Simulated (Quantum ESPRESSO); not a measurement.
# Angle-resolved view of the (101) face of In (6-atom slab), part 4 of 4

Wanted: the bands by layer, the work function or ionisation potential, and valence spectra of the (101) face of In (6-atom slab). Spin–orbit coupling is left out of the bands unless a step names it.

Quantum ESPRESSO 7.5; DFT, PBEsol, plane waves, ultrasoft GBRV pseudopotentials, scalar-relativistic.

So far, work function, upper face (eV): step 4 (planar potential and vacuum level) 3.95.

### Step 6. Bands by layer (continued)

A(k,E), top over k along the path and E. Zero: Fermi level.

Ten even steps from '_' (0.01 eV⁻¹) to '@' (0.70 eV⁻¹), each cell a mean:
```
--++----####..====--::========%%**==++********::====::======
==++----****......__--++--==++**==--==%%++++**......__====--
----++**##++::____..--==::..--##++==##**++**==::____..====..
__::++++**--::::..--::++--__==##**++==##**++----::..--::++::
__..######==__--==::..**::__==******++##++++==..--==..::++..
..--######::..__..__::==--::--====++++**====--..______--==::
====##%%**..::____..::::--====----++++**====..::____::::--==
--==##@@--::::--..--..----::==..--====++##++..::::..--..==--
++**++**......::==......**##++____....::==::....----....::##
++======..__..______..__==----________::**--__..____......==
++++--==..__....__....__**%%==________--++--__....__::__::##
**++%%%%--____::::..__..====::::____::--++::____::::..__::==
++**##==....__________::==**==..::::..--++--..__________::++
**##==::==..________..::==++::::....::--==::..________..--==
##**..::::::..______..::--++==::----::==--==::..____....::==
++::____==::..........----::--::::::----..::........::..==--
..______::::::..::..::::::..----::----::__----..::::..::::..
________::--::..__..::==..__::--------::__::::::..__::::==__
________..--::--::--::::____..--------____..==::--::::--::__
__________--::..::..----______::----::______::::..::::--::__
__________::--::..----::______..--::________----::..----..__
__________..--::--::--__________....________::------::::____
```
Columns: k along the path (Å⁻¹) from 0 to 7.08 (not evenly spaced); rows upwards: E (eV) from -7.7 to 2.86.

A(k,E), middle over k along the path and E. Zero: Fermi level.

Ten even steps from '_' (0.01 eV⁻¹) to '@' (0.76 eV⁻¹), each cell a mean:
```
::==::--====..........::::--==**==::==----++==........::::--
--++..--++==________--::::----++::::==**--==++________==::::
::::--++==##..______::::....::==::::====--++--..______::::..
__::++==--::..____....----__--++==--::==**==::..____....--::
__::++--**--__....____==..__--++------==++++--__....__..--..
..--++++%%::________..==::::..==----==**==----________::--::
======++++....______..::--++::++======**++--....______..::==
----**++**......__..__--::::--..==**==**++==......__....--::
----++%%::____....__..::++====____::==::::--..__....__..==++
----==**::__..______....--::==______..--==--__..______....::
::------..__....__..__..======______..--++--__..____..__::==
--==++++::____::::..__..==--::::__..::::++::____::::____::==
==++**##....__________::==##--..::::..::--::..________..::**
++==##--::..________....::--::......::..++....________..::--
==##==::......______....--**::..::::..::++::....____......==
@@**....--......__::..::==**::........--::::........::..::++
--..____::......::......::..==......::--::==....::::........
________==::..____....----__::--....--::__......____....--::
________..::..::::::..::____----------..__----..::::....::__
________::--......__..==______----::--____..::........::--__
__________::::..__..::..______------::______==..____..--..__
__________--::__....::::________----________::::......::..__
```
Columns: k along the path (Å⁻¹) from 0 to 7.08 (not evenly spaced); rows upwards: E (eV) from -7.7 to 2.86.

Peaks of A(k,E) at the labelled points: for each region the eleven nearest the zero at most, each over 6 % of that point's highest, and the highest may be left out; weight and spread sum the levels within three half widths or 0.3 eV, so near peaks share levels. Peaks of the spectral function, the first 40 of 111 rows:

```
point  weight on  E (eV)  A (1/eV)  weight near the peak  rms spread of levels (eV)
(½,0)      total   -3.84     2.487                     4                      0.432
(½,0)      total   -3.36     2.331                     3                      0.416
(½,0)      total   -2.82     2.362                     3                      0.382
(½,0)      total   -2.44     2.288                     2                      0.202
(½,0)      total    -1.7     2.312                     2                      0.179
(½,0)      total   -1.38     2.281                     2                      0.179
(½,0)      total   -0.52     2.397                     2                       0.14
(½,0)      total   -0.32     2.356                     2                       0.14
(½,0)      total    1.92     2.005                     2                      0.213
(½,0)      total    2.32     2.071                     2                      0.213
(½,0)        top   -4.36     0.626                 0.708                      0.323
(½,0)        top   -3.84     0.588                  0.81                      0.408
(½,0)        top   -3.36     0.476                 0.652                      0.412
(½,0)        top    -2.8     0.445                 0.643                      0.396
(½,0)        top   -2.42     0.551                 0.438                      0.197
(½,0)        top   -1.68     0.435                 0.433                      0.174
(½,0)        top   -1.38     0.545                 0.433                      0.174
(½,0)        top   -0.32     0.364                 0.283                      0.138
(½,0)        top     1.9     0.413                 0.355                      0.208
(½,0)        top     2.3     0.329                 0.355                      0.208
(½,0)     middle   -3.84     0.438                 0.538                      0.392
(½,0)     middle   -3.36     0.507                 0.579                      0.382
(½,0)     middle   -2.82     0.351                 0.494                      0.376
(½,0)     middle   -2.44     0.275                 0.246                      0.199
(½,0)     middle    -1.7     0.332                 0.289                      0.179
(½,0)     middle   -1.38      0.34                 0.289                      0.179
(½,0)     middle   -0.52     0.433                 0.371                       0.14
(½,0)     middle   -0.32     0.435                 0.371                       0.14
(½,0)     middle    1.92     0.305                 0.316                      0.213
(½,0)     middle    2.32     0.332                 0.316                      0.213
    Γ      total   -7.46     1.654                     1                          0
    Γ      total    -6.3     1.685                     1                          0
    Γ      total   -5.02     1.659                     1                          0
    Γ      total   -2.74     1.642                     1                          0
    Γ      total   -1.14     1.648                     1                          0
    Γ      total    0.74     1.643                     1                          0
    Γ      total    2.56     1.691                     1                          0
    Γ        top   -7.46     0.403                 0.245                          0
    Γ        top    -6.3     0.358                 0.213                          0
    Γ        top   -5.02     0.257                 0.152                          0
```

States with weight above 0.08 nearest the zero at (½,0) of the zone, within the window kept, -8.0 to 2.9 eV (levels that the program groups as degenerate share a row):

```
E (eV)  weight, total  weight, top  weight, middle
 -3.84           1.00         0.28            0.19
 -3.35           1.00         0.20            0.25
 -2.82           1.00         0.17            0.14
 -2.42           1.00         0.27            0.10
 -1.72           1.00         0.16            0.14
 -1.36           1.00         0.27            0.15
 -0.56           1.00         0.12            0.18
 -0.28           1.00         0.16            0.19
  1.90           1.00         0.22            0.15
  2.33           1.00         0.14            0.17
```

States with weight above 0.08 nearest the zero at Γ of the zone, within the window kept, -8.0 to 2.9 eV (levels that the program groups as degenerate share a row):

```
E (eV)  weight, total  weight, top  weight, middle
 -7.46           1.00         0.24            0.09
 -6.30           1.00         0.21            0.17
 -5.01           1.00         0.15            0.17
 -2.75           1.00         0.18            0.16
 -1.14           1.00         0.26            0.14
  0.75           1.00         0.27            0.11
  2.55           1.00         0.27            0.12
```

States with weight above 0.08 nearest the zero at (0,½) of the zone, within the window kept, -8.0 to 2.9 eV (levels that the program groups as degenerate share a row):

```
E (eV)  weight, total  weight, top  weight, middle
 -3.21           1.00         0.23            0.20
 -3.08           1.00         0.15            0.29
 -2.32           1.00         0.24            0.09
 -2.25           1.00         0.25            0.10
 -1.28           1.00         0.21            0.12
 -1.23           1.00         0.23            0.17
 -0.16           1.00         0.16            0.20
 -0.11           1.00         0.12            0.18
  2.24           1.00         0.20            0.13
  2.51           1.00         0.16            0.17
```

States with weight above 0.08 nearest the zero at (½,½) of the zone, within the window kept, -8.0 to 2.9 eV (levels that the program groups as degenerate share a row):

```
E (eV)  weight, total  weight, top  weight, middle
 -3.21           1.00         0.23            0.20
 -3.08           1.00         0.15            0.29
 -2.32           1.00         0.24            0.09
 -2.25           1.00         0.25            0.10
 -1.28           1.00         0.21            0.12
 -1.23           1.00         0.23            0.17
 -0.16           1.00         0.16            0.20
 -0.11           1.00         0.12            0.18
  2.24           1.00         0.20            0.13
  2.51           1.00         0.16            0.17
```

### Step 7. What came out

| Property | Result |
| --- | --- |
| work function | 3.95 eV |

**Reading.** The Fermi level of the (101) face of In (6-atom slab) lies 3.95 eV below the vacuum. No level with weight over 0.3 between −3.0 and 3.0 eV at the labelled points has over 36 % of its weight in the top region and under 6 % in the middle, the test used here for a surface state; levels near these limits can still be surface states of a thicker slab. At 21.2 eV the valence spectrum has its highest listed peaks within 10.8 eV at 0.7 eV (In 5p), 4.4 eV (In 5p) and 5.9 eV (In 5p). At 1486.7 eV the valence spectrum has its highest listed peaks within 13 eV at 0.7 eV (In 5p), 2.2 eV (In 5s), 2.9 eV (In 5s), 4.4 eV (In 5s) and 5.9 eV (In 5s), and the deeper In 4d line at 14.4 eV is higher still (without the spin–orbit splitting that a measurement shows). The shell named is the one with most of the intensity, cross sections included, not always the one with most states there. In the main run, from 1486.7 eV towards hard X-rays the In 5s share grows by 14 points, as its cross section falls more slowly with photon energy than those of the shells it gains on. Semilocal functionals put filled localised shells such as In 4d too near the top of the filled states. Small or evenly spaced maxima in the DOS and spectra can be ripples of the k-mesh or the slab's few quantum-well levels. Spin–orbit coupling is left out, which matters for the heavy atoms here. The slab's own atoms span 13.6 Å, so bulk bands appear as a few quantum-well levels, and states of the two faces can mix.

Measured cost of this study's runs, whether or not they are used above (PBEsol, In, 6 atoms, cutoff 544.2 eV), on shared hosts:

| program | run | k-mesh | hardware | wall time |
| --- | --- | --- | --- | --- |
| Quantum ESPRESSO's pw.x | relaxation of atoms (stopped at its time limit) | 18×18×1 | 4 MPI ranks of Intel Xeon 6975P-C (Granite Rapids) | 26 min |
| Quantum ESPRESSO's pw.x | SCF | 22×22×1 | 4 MPI ranks of Intel Xeon 6975P-C (Granite Rapids) | 9.5 min |
| Quantum ESPRESSO's pp.x and average.x | post-processing | 22×22×1 | 1 thread of Intel Xeon 6975P-C (Granite Rapids) | 2.9 s |
| Quantum ESPRESSO's projwfc.x | projections | 22×22×1 | 4 MPI ranks of Intel Xeon 6975P-C (Granite Rapids) | 6 s |
| Quantum ESPRESSO's pw.x | bands at fixed density | – | 4 MPI ranks of Intel Xeon 6975P-C (Granite Rapids) | 52 s |

Each time is that of one step. Some steps read the files of earlier runs, which need not all be listed here.

[Logs are printed without paths, hosts, clocks, repeated set-up lines and the standing remarks that a program may print on its own settings, such as how far it seeks lower states.]

[Hosts, paths, dates, database ids (printed as entryN), source tags and the programs' standing remarks are cut or masked in the printed files.]

[Maps of the electrostatic potential energy from the unnamed code leave out the sawtooth potential of an applied field or a dipole correction, so their vacuum need not be flat; work functions include it.]
